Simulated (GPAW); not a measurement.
# Bilayer T-SnS2: surface electronic structure, part 2 of 4

Aim: the bands that angle-resolved photoemission would see on bilayer T-SnS2, and the vacuum level. Spin–orbit coupling is left out of the bands unless a step names it.

GPAW 26.7.0; DFT, PBEsol, PAW datasets of GPAW, plane waves, scalar-relativistic.

So far, gap on the k-mesh (eV): step 2 (the crystal that the slab is cut from) 1.38.

### 3. Relaxation

System of this step: SnS2. The cell holds 6 atoms: 4 S and 2 Sn. Cell: a = 3.639 Å, b = 3.639 Å, c = 23.802 Å, α = 90.0°, β = 90.0°, γ = 120.0°. It derives from SnS2. How the cell was made: sheets cut from a layered crystal; 2 sheets. Regions: L1, 1 atom (1 S); L2, 1 atom (1 Sn); L3, 1 atom (1 S); rest, 3 atoms (2 S and 1 Sn). Vacuum lies along c.

Levels and vacuum steps follow bond lengths, so the atoms are relaxed first.

The input, run.py:

```python
import json
import numpy as np
from ase import Atoms
from ase.parallel import paropen
from gpaw import GPAW, PW, FermiDirac, Mixer, MixerDif, setup_paths
from ase.constraints import FixAtoms
from ase.optimize import BFGS

setup_paths.insert(0, '.')
atoms = Atoms(['S', 'Sn', 'S', 'S', 'Sn', 'S'],
              cell=[[3.639, 0.0, 0.0], [-1.8195, 3.151466, 0.0], [0.0, 0.0, 23.802]],
              scaled_positions=[[0.333333, 0.666667, 0.6849], [0.0, 0.0, 0.623267], [0.666667, 0.333333, 0.561633], [0.333333, 0.666667, 0.438367], [0.0, 0.0, 0.376733], [0.666667, 0.333333, 0.3151]],
              pbc=(True, True, True))
params = dict(mode=PW(420),
              xc='PBEsol',
              kpts={'size': (6, 6, 1), 'gamma': True},
              occupations=FermiDirac(0.02),
              nbands=-8,
              maxiter=200,
              txt='gs.txt',
              mixer=Mixer(0.05, 8, 80))
atoms.calc = calc = GPAW(**params)
opt = BFGS(atoms, trajectory='relax.traj', logfile='relax.log')
done = opt.run(fmax=0.03, steps=45)
atoms.get_potential_energy()
ef = calc.get_fermi_level()
nk, ns = len(calc.get_ibz_k_points()), calc.get_number_of_spins()
out = dict(free=atoms.get_potential_energy(force_consistent=True), ef=ef, nel=calc.get_number_of_electrons(), cell=atoms.cell[:], frac=atoms.get_scaled_positions(wrap=False),
           eig=[[calc.get_eigenvalues(k, s) for k in range(nk)] for s in range(ns)], forces=atoms.get_forces(apply_constraint=False), done=bool(done))
out['v'] = calc.get_electrostatic_potential().mean(axis=(0, 1))
with paropen('out.json', 'w') as f:
    json.dump(out, f, default=lambda a: a.tolist())
```

Launch:

```
$ gpaw-setup -f PBEsol S > setup.log
$ gpaw-setup -f PBEsol Sn > setup.log
$ OMP_NUM_THREADS=1 mpirun -n 4 gpaw python run.py > run.log
```

Numbers of over 12 decimals in the logs are rounded to 6 here.

What it wrote:

```text
__  _  _
 | _ |_)|_||  |
 |__||  | ||/\| - 26.7.0

units:  Angstrom and eV
cores:  4
OpenMP: True

Versions:

Paths:

Git-hashes:

OMP_NUM_THREADS: 1

Environment variables:
  GPAW_CPUPY:          False
  GPAW_DEBUG:          False
  GPAW_MPI_BACKEND:    cgpaw
  GPAW_MPI_OPTIONS:    None
  GPAW_NO_C_EXTENSION: False
  GPAW_NO_GPU_MPI:     False
  GPAW_TRACE:          False
  GPAW_USE_GPUS:       False

Input parameters:
  mode=PW(ecut=420.0),
  kpts=MonkhorstPack(size=(6, 6, 1), gamma=True),
  maxiter=200,
  mixer=Pulay(name='pulay', nmaxold=8, beta=0.05, weight=80, sigma=0.015, g_ss=None),
  nbands=-8,
  occupations=Occupations(name='fermi-dirac', width=0.02, fixmagmom=False),
  xc=XC(name='PBEsol')

Diagonalizing LCAO Hamiltonian
Converting LCAO to pw mode

         S

       Sn
            S

         S

       Sn

            S

Atoms  # Å, Bohr magnetons
|   | symbol |         x |        y |         z |    initial magnetic moments |
|---|--------|-----------|----------|-----------|-----------------------------|
| 0 |      S | -0.000002 | 2.100978 | 16.301990 | ( 0.0000,  0.0000,  0.0000) |
| 1 |     Sn |  0.000000 | 0.000000 | 14.835001 | ( 0.0000,  0.0000,  0.0000) |
| 2 |      S |  1.819502 | 1.050488 | 13.367989 | ( 0.0000,  0.0000,  0.0000) |
| 3 |      S | -0.000002 | 2.100978 | 10.434011 | ( 0.0000,  0.0000,  0.0000) |
| 4 |     Sn |  0.000000 | 0.000000 |  8.966999 | ( 0.0000,  0.0000,  0.0000) |
| 5 |      S |  1.819502 | 1.050488 |  7.500010 | ( 0.0000,  0.0000,  0.0000) |

Unit cell  # Å
| periodic |         x |        y |         z |   lengths |     angles |
|----------|-----------|----------|-----------|-----------|------------|
|      yes |  3.639000 | 0.000000 |  0.000000 |  3.639000 |  90.000000 |
|      yes | -1.819500 | 3.151466 |  0.000000 |  3.639000 |  90.000000 |
|      yes |  0.000000 | 0.000000 | 23.802000 | 23.802000 | 120.000003 |

Number of symmetries: 2
Symmetry operations  # r_c * U_cc + t_c -> r_c
|   | kind |            matrix            |
|---|------|------------------------------|
| 0 |  E   |  1, 0, 0,  0, 1, 0,  0, 0, 1 |
| 1 |  i   | -1, 0, 0,  0,-1, 0,  0, 0,-1 |

BZ-sampling:
  Number of BZ points: 36
  Number of IBZ points: 20

  Monkhorst-Pack size: [6, 6, 1]
  Monkhorst-Pack shift: [0.083333, 0.083333, 0.0]

K-points  # in reciprocal-cell coordinates
|     |                                coordinates |     weight |
|-----|--------------------------------------------|------------|
|   0 | (  0.00000000,   0.00000000,   0.00000000) | 0.02777778 |
|   1 | (  0.00000000,   0.16666667,   0.00000000) | 0.05555556 |
|   2 | (  0.00000000,   0.33333333,   0.00000000) | 0.05555556 |
|   3 | (  0.00000000,   0.50000000,   0.00000000) | 0.02777778 |
|   4 | (  0.16666667,  -0.33333333,   0.00000000) | 0.05555556 |
|   5 | (  0.16666667,  -0.16666667,   0.00000000) | 0.05555556 |
|   6 | (  0.16666667,   0.00000000,   0.00000000) | 0.05555556 |
|   7 | (  0.16666667,   0.16666667,   0.00000000) | 0.05555556 |
|   8 | (  0.16666667,   0.33333333,   0.00000000) | 0.05555556 |
|   9 | (  0.16666667,   0.50000000,   0.00000000) | 0.05555556 |
| ... |                                            |            |
|  19 | (  0.50000000,   0.50000000,   0.00000000) | 0.02777778 |

Plane wave coefficients: 5376
Cutoff: 420.0 eV

Spin-components: 1 (collinear spins)
Bands:           34
Projectors:      32
Spin-degeneracy: 2
Datatype:        complex128

  Storage: CPU
  Wave functions: 57_000_320 bytes (14_250_080 per core)
  Projectors: 43_588_480 bytes (10_897_120 per core)

Parallelization:
  kpt:    4
  domain: 1
  band:   1

Density:
  Valence electrons: 52.0
  Components: 1
  Grid points: [ 18  18 120]
  Charge: 0.0  # |e|

Potential:
  Grid points: [ 18  18 120]

species:
  S:
    name:    Sulfur
    Z:       16.0
    valence: 6
    core:    10
    charge:  0.0  # [|e|]
    compensation charges:
      type: gauss
      rc: 0.24  # [Å]
      lmax: 2
    cutoffs:
      filter: 1.77  # [Å]
      core: 1.66  # [Å]
    projectors
    | kind |    occ | energy [eV] | rcut [Å] |
    |------|--------|-------------|----------|
    |   3s |  2.000 |     -17.192 |    0.974 |
    |   3p |  4.000 |      -6.978 |    0.979 |
    |    s |        |      10.020 |    0.974 |
    |    p |        |      20.234 |    0.979 |
    |    d |        |       0.000 |    0.900 |

    Using partial waves for S as LCAO basis

  Sn:
    name:    Tin
    Z:       50.0
    valence: 14
    core:    36
    charge:  0.0  # [|e|]
    compensation charges:
      type: gauss
      rc: 0.38  # [Å]
      lmax: 2
    cutoffs:
      filter: 2.23  # [Å]
      core: 2.35  # [Å]
    projectors
    | kind |    occ | energy [eV] | rcut [Å] |
    |------|--------|-------------|----------|
    |   5s |  2.000 |     -10.584 |    1.201 |
    |   5p |  2.000 |      -3.711 |    1.270 |
    |   4d | 10.000 |     -25.798 |    1.185 |
    |    s |        |      16.628 |    1.201 |
    |    p |        |      23.501 |    1.270 |
    |    d |        |       1.413 |    1.185 |

    Using partial waves for Sn as LCAO basis

Reference energy: -379232.604010  # eV

eigensolver:
  PPCG
  Converge bands: occupied
  niter=2

density mixing:
  Pulay-Mixer
  Linear mixing parameters: 0.05
  Old densities: 8
  Fourier metric: weight=80, sigma=0.015

occupation numbers:
  Fermi-Dirac:
    width: 0.0200  # eV

poisson solver:
  ecut: 3360.0  # eV

xc functional:
  name: PBEsol with 2 nearest neighbor stencil

Initialization done in: 2.716 s

convergence criteria:
- Maximum [total energy] change in last 3 cyles: 0.0005 eV / valence electron
- Maximum integral of absolute [dens]ity change: 0.0001 electrons / valence electron
- Maximum integral of absolute [eigenst]ate change: 4e-08 eV^2 / valence electron
maximum number of iterations: 200

SCF iterations
|iter     |     time |      energy | eigst |  dens |
|---------|----------|-------------|-------|-------|
|iter:   1|       0s |  -29.516691 | +0.18 |       |
|iter:   2|       1s |  -29.392984 | -1.46 | -1.15 |
|iter:   3|       1s |  -28.874551 | -1.98 | -1.21 |
|iter:   4|       2s |  -28.760798 | -1.85 | -1.39 |
|iter:   5|       3s |  -28.700277 | -2.47 | -1.63 |
|iter:   6|       3s |  -28.735497 | -2.43 | -1.85 |
|iter:   7|       4s |  -28.694074 | -2.75 | -1.97 |
|iter:   8|       5s |  -28.694203 | -4.27 | -2.89 |
|iter:   9|       5s |  -28.694005c| -4.83 | -2.97 |
|iter:  10|       6s |  -28.694051c| -5.37 | -3.14 |
|iter:  11|       7s |  -28.693995c| -5.61 | -3.29 |
|iter:  12|       7s |  -28.694011c| -5.91 | -3.81 |
[...]
Fermi level: -0.067
Eigenvalues  # (at kpt = [0.000, 0.000, 0.000])
| band index |      eig [eV] | occ [0-2] |
|------------|---------------|-----------|
[...]
|        ... |               |           |
[...]
Gap: 1.539 eV
Transition (v -> c):
  (s=0, k=5, n=25, [0.17, -0.17, 0.00]) -> (s=0, k=3, n=26, [0.00, 0.50, 0.00])
Direct/indirect transitions are different
Direct gap: 1.765 eV
Transition at: (s=0, k=16, n=25, [0.50, 0.00, 0.00])

Forces  # eV/Ang
|        x |        y |        z |
|----------|----------|----------|
[...]
Force computation time: 0.080  # s

         S

       Sn
            S

         S

       Sn

            S

Atoms  # Å, Bohr magnetons
|   | symbol |         x |         y |         z |    initial magnetic moments |
|---|--------|-----------|-----------|-----------|-----------------------------|
| 0 |      S | -0.000001 |  2.100978 | 16.317399 | ( 0.0000,  0.0000,  0.0000) |
| 1 |     Sn |  0.000000 | -0.000000 | 14.841835 | ( 0.0000,  0.0000,  0.0000) |
| 2 |      S |  1.819501 |  1.050488 | 13.368282 | ( 0.0000,  0.0000,  0.0000) |
| 3 |      S | -0.000001 |  2.100978 | 10.433718 | ( 0.0000,  0.0000,  0.0000) |
| 4 |     Sn | -0.000000 |  0.000000 |  8.960165 | ( 0.0000,  0.0000,  0.0000) |
| 5 |      S |  1.819501 |  1.050488 |  7.484601 | ( 0.0000,  0.0000,  0.0000) |

Unit cell  # Å
| periodic |         x |        y |         z |   lengths |     angles |
|----------|-----------|----------|-----------|-----------|------------|
|      yes |  3.639000 | 0.000000 |  0.000000 |  3.639000 |  90.000000 |
|      yes | -1.819500 | 3.151466 |  0.000000 |  3.639000 |  90.000000 |
|      yes |  0.000000 | 0.000000 | 23.802000 | 23.802000 | 120.000003 |

Initialization done in: 0.173 s

convergence criteria:
- Maximum [total energy] change in last 3 cyles: 0.0005 eV / valence electron
- Maximum integral of absolute [dens]ity change: 0.0001 electrons / valence electron
- Maximum integral of absolute [eigenst]ate change: 4e-08 eV^2 / valence electron
maximum number of iterations: 200

SCF iterations
|iter     |     time |      energy | eigst |  dens |
|---------|----------|-------------|-------|-------|
|iter:   1|      65s |  -28.790975 | -2.25 |       |
|iter:   2|      66s |  -28.742703 | -3.45 | -2.01 |
|iter:   3|      66s |  -28.710595 | -2.70 | -2.23 |
|iter:   4|      67s |  -28.700049 | -3.51 | -2.54 |
[...]
|iter:   6|      68s |  -28.695685c| -4.32 | -2.84 |
|iter:   7|      69s |  -28.695628c| -5.31 | -3.07 |
|iter:   8|      70s |  -28.695464c| -5.10 | -3.17 |
|iter:   9|      70s |  -28.695461c| -6.58 | -3.65 |
|iter:  10|      71s |  -28.695452c| -6.47 | -3.73 |
|iter:  11|      72s |  -28.695452c| -7.79c| -4.38c|

Converged in 11 steps
SCF loop duration: 7.309 s (0.664 s/step)
Energy contributions relative to reference atoms: (reference = -379232.604010)

Energy contributions:
  Kinetic:          41.003879
  Coulomb:         -37.669689
  Zero:              0.108110
  External:          0.000000
  Xc:              -32.137751
  Entropy:          -0.000000
  Spinorbit:         0.000000
  ----------------------------
  Free energy:     -28.695452
  Extrapolated:    -28.695452

dipole moment: (0.000058, 0.000100, 0.000753)  # |e|*Ang

Fermi level: -0.699
Eigenvalues  # (at kpt = [0.000, 0.000, 0.000])
| band index |      eig [eV] | occ [0-2] |
|------------|---------------|-----------|
[...]
|        ... |               |           |
[...]
Gap: 1.472 eV
Transition (v -> c):
  (s=0, k=5, n=25, [0.17, -0.17, 0.00]) -> (s=0, k=3, n=26, [0.00, 0.50, 0.00])
Direct/indirect transitions are different
Direct gap: 1.708 eV
Transition at: (s=0, k=16, n=25, [0.50, 0.00, 0.00])

Forces  # eV/Ang
|        x |        y |        z |
|----------|----------|----------|
[...]
|  0.00000 | -0.00000 | -0.04492 |  # Sn   4
| -0.00001 |  0.00000 |  0.01035 |  # S    5

Force computation time: 0.079  # s

         S

       Sn
            S

         S

       Sn

            S

Atoms  # Å, Bohr magnetons
|   | symbol |         x |         y |         z |    initial magnetic moments |
|---|--------|-----------|-----------|-----------|-----------------------------|
| 0 |      S | -0.000001 |  2.100978 | 16.316747 | ( 0.0000,  0.0000,  0.0000) |
| 1 |     Sn |  0.000000 | -0.000000 | 14.842710 | ( 0.0000,  0.0000,  0.0000) |
| 2 |      S |  1.819501 |  1.050488 | 13.369088 | ( 0.0000,  0.0000,  0.0000) |
| 3 |      S | -0.000001 |  2.100978 | 10.432912 | ( 0.0000,  0.0000,  0.0000) |
| 4 |     Sn | -0.000000 |  0.000000 |  8.959290 | ( 0.0000,  0.0000,  0.0000) |
| 5 |      S |  1.819501 |  1.050488 |  7.485253 | ( 0.0000,  0.0000,  0.0000) |

Unit cell  # Å
| periodic |         x |        y |         z |   lengths |     angles |
|----------|-----------|----------|-----------|-----------|------------|
|      yes |  3.639000 | 0.000000 |  0.000000 |  3.639000 |  90.000000 |
|      yes | -1.819500 | 3.151466 |  0.000000 |  3.639000 |  90.000000 |
|      yes |  0.000000 | 0.000000 | 23.802000 | 23.802000 | 120.000003 |

Initialization done in: 0.175 s

convergence criteria:
- Maximum [total energy] change in last 3 cyles: 0.0005 eV / valence electron
- Maximum integral of absolute [dens]ity change: 0.0001 electrons / valence electron
- Maximum integral of absolute [eigenst]ate change: 4e-08 eV^2 / valence electron
maximum number of iterations: 200

SCF iterations
|iter     |     time |      energy | eigst |  dens |
|---------|----------|-------------|-------|-------|
|iter:   1|      73s |  -28.695651c| -4.82 |       |
|iter:   2|      73s |  -28.695603c| -6.26 | -3.48 |
|iter:   3|      74s |  -28.695561c| -5.74 | -3.63 |
|iter:   4|      75s |  -28.695541c| -6.25 | -3.89 |
|iter:   5|      75s |  -28.695536c| -6.69 | -4.16c|
|iter:   6|      76s |  -28.695532c| -6.77 | -4.13c|
|iter:   7|      76s |  -28.695532c| -7.56c| -4.43c|

Converged in 7 steps
SCF loop duration: 4.412 s (0.630 s/step)
Energy contributions relative to reference atoms: (reference = -379232.604010)

Energy contributions:
  Kinetic:          41.183909
  Coulomb:         -37.822226
  Zero:              0.107860
  External:          0.000000
  Xc:              -32.165076
  Entropy:          -0.000000
  Spinorbit:         0.000000
  ----------------------------
  Free energy:     -28.695532
  Extrapolated:    -28.695532

dipole moment: (-0.000347, -0.000600, -0.004535)  # |e|*Ang

Fermi level: -0.679
Eigenvalues  # (at kpt = [0.000, 0.000, 0.000])
| band index |      eig [eV] | occ [0-2] |
|------------|---------------|-----------|
[...]
|        ... |               |           |
[...]
|         26 |         1.105 |     0.000 |
|         27 |         1.731 |     0.000 |
|         28 |         2.543 |     0.000 |
|         29 |         2.580 |     0.000 |
|         30 |         4.153 |     0.000 |
|         31 |         4.153 |     0.000 |
|         32 |         4.285 |     0.000 |
|         33 |         4.285 |     0.000 |

Gap: 1.475 eV
Transition (v -> c):
  (s=0, k=5, n=25, [0.17, -0.17, 0.00]) -> (s=0, k=3, n=26, [0.00, 0.50, 0.00])
Direct/indirect transitions are different
Direct gap: 1.711 eV
Transition at: (s=0, k=16, n=25, [0.50, 0.00, 0.00])

Forces  # eV/Ang
|        x |        y |        z |
|----------|----------|----------|
|  0.00000 | -0.00000 |  0.00876 |  # S    0
| -0.00000 |  0.00000 |  0.02601 |  # Sn   1
| -0.00000 |  0.00000 |  0.00581 |  # S    2
|  0.00000 | -0.00000 | -0.00581 |  # S    3
|  0.00000 | -0.00000 | -0.02601 |  # Sn   4
| -0.00000 |  0.00000 | -0.00876 |  # S    5

Force computation time: 0.084  # s

timing:  # [seconds]
  Total:  79.944  # ━━━━━━━━━━━━━━━━━━━━━━━━━━━━━━━━━━━━━━━━━━━━━━━━━━━━━━━━━
  Init:    2.448  # ━╸
  SCF:    74.142  # ━━━━━━━━━━━━━━━━━━━━━━━━━━━━━━━━━━━━━━━━━━━━━━━━━━━━━
  Forces:  0.976  # ╸
  Move:    1.900  # ━╸

Max RSS: 250.957  # MiB
```

Run time: 81 s. Hardware: 4 MPI ranks of AMD EPYC 9R45, shared host; 5.4 min of CPU time.

The steps of the relaxation:

```
step  energy less that of the first step (eV)  largest force (eV/Å)
   1                                   0.0000                0.0880
   2                                  -0.0003                0.0649
   3                                  -0.0009                0.0611
   4                                  -0.0005                0.0781
   5                                  -0.0011                0.0313
   6                                  -0.0006                0.0302
   7                                  -0.0010                0.0524
   8                                  -0.0009                0.0444
   9                                  -0.0011                0.0366
  10                                   0.0046                0.1901
  11                                  -0.0014                0.0449
  12                                  -0.0015                0.0260
```

The atoms that moved most (Å):

```
atom     dx     dy      dz  length
  S6  0.000  0.000  -0.015   0.015
  S1  0.000  0.000   0.015   0.015
 Sn5  0.000  0.000  -0.008   0.008
 Sn2  0.000  0.000   0.008   0.008
```

The relaxed structure:

```xyz
6
Lattice="3.6390 0.0000 0.0000 -1.8195 3.1515 0.0000 0.0000 0.0000 23.8020" Properties=species:S:1:pos:R:3
S     0.0000    2.1010   16.3167
Sn    0.0000    0.0000   14.8427
S     1.8195    1.0505   13.3691
S     0.0000    2.1010   10.4329
Sn    0.0000    0.0000    8.9593
S     1.8195    1.0505    7.4853
```

This step gave:

```
free energy                                                         : -28.70 eV
Fermi energy                                                        : -0.6792 eV
gap on the k-mesh                                                   : 1.475 eV
ionisation potential, upper face                                    : 6.704 eV
upper vacuum level less the lowest empty level (Kohn–Sham affinity) : 5.229 eV
ionisation potential, lower face                                    : 6.704 eV
```

The relaxation ends 0.3 meV an atom lower, with a reported largest force of 0.026 eV/Å.

(Part 2 of 4 ends here.)

[Logs are printed without paths, hosts, clocks, repeated set-up lines and the standing remarks that a program may print on its own settings, such as how far it seeks lower states.]

[Hosts, paths, dates, database ids (printed as entryN), source tags and the programs' standing remarks are cut or masked in the printed files.]

[Maps of the electrostatic potential energy from the unnamed code leave out the sawtooth potential of an applied field or a dipole correction, so their vacuum need not be flat; work functions include it.]
